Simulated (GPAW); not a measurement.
Two runs on PbO (P4/nmm).

The database entry behind the starting cell differs from later determinations by our own check (c about 1 % long), so it need not match the best structure at ambient conditions.

The structure is tetragonal, space group P4/nmm (No. 129). Conventional cell: a = 3.960 Å, b = 3.960 Å, c = 5.070 Å, α = 90.00°, β = 90.00°, γ = 90.00°. Pb has 4 O at 2.32 Å nearest. Nearest to O lie 4 Pb at 2.32 Å. Farther neighbours and most contacts between anions are not listed.

```cif
data_structure
_symmetry_space_group_name_H-M 'P 1'
_symmetry_Int_Tables_number 1
_cell_length_a 3.9600
_cell_length_b 3.9600
_cell_length_c 5.0700
_cell_angle_alpha 90.000
_cell_angle_beta 90.000
_cell_angle_gamma 90.000
_cell_volume 79.51
loop_
_atom_site_label
_atom_site_type_symbol
_atom_site_fract_x
_atom_site_fract_y
_atom_site_fract_z
_atom_site_occupancy
Pb1 Pb 0.00000 0.50000 0.23851 1
Pb2 Pb 0.50000 0.00000 0.76149 1
O3 O 0.00000 0.00000 0.00000 1
O4 O 0.50000 0.50000 0.00000 1
```

The cell and positions come from the Crystallography Open Database and are kept as given unless a step says otherwise. Spin-orbit coupling is left out unless a run names it.

The first (GPAW, G0W0 on PBE, PAW, 4×4×4 mesh, 331 bands, screening to 150 eV, Godby-Needs plasmon pole) moved the gap on the mesh from 1.10 eV to 1.41 eV.

Question: What gap does the second give (GPAW, G0W0 on PBE, extrapolated in the cutoff, PAW, 4×4×4 mesh, screening to 250 eV, Godby-Needs plasmon pole)?

1.63 eV, that is +0.23 eV from the first. 

These stock PAW sets were not made for GW.

In the G0W0, extrapolated in the cutoff run levels were corrected at 2 k points alone, so a gap called «on the mesh» is the least over those, and an edge elsewhere would be missed.

Measured cost of this study's runs, whether or not they are used above (GPAW, PBE, PbO, 4 atoms, cutoff 600 eV), all on 8 MPI ranks of AMD EPYC 7B13 (Zen 3), shared host:

| run | k-mesh | bands | screening cutoff | frequencies | wall time |
| --- | --- | --- | --- | --- | --- |
| SCF | 6×6×6 | – | – | – | 11 s |
| states at fixed density | 4×4×4 | 723 | – | – | 40 s |
| G0W0 | 4×4×4 | 331 | 150 eV | plasmon pole | 3.8 min |
| G0W0 | 4×4×4 | – | 250 eV | plasmon pole | 39 min |

Each time is that of one step. Some steps read the files of earlier runs, which need not all be listed here.

[Paths, hosts, dates, memory and timing lines, banners, echoed tables and standing remarks are left out of the program output.]

[Logs are printed without paths, hosts, clocks, repeated set-up lines and the standing remarks that a program may print on its own settings, such as how far it seeks lower states.]

[Runs of the session that timed out or met a known fault of the program may be left out.]

[Hosts, paths, dates, database ids (printed as entryN), source tags and the programs' standing remarks are cut or masked in the printed files.]
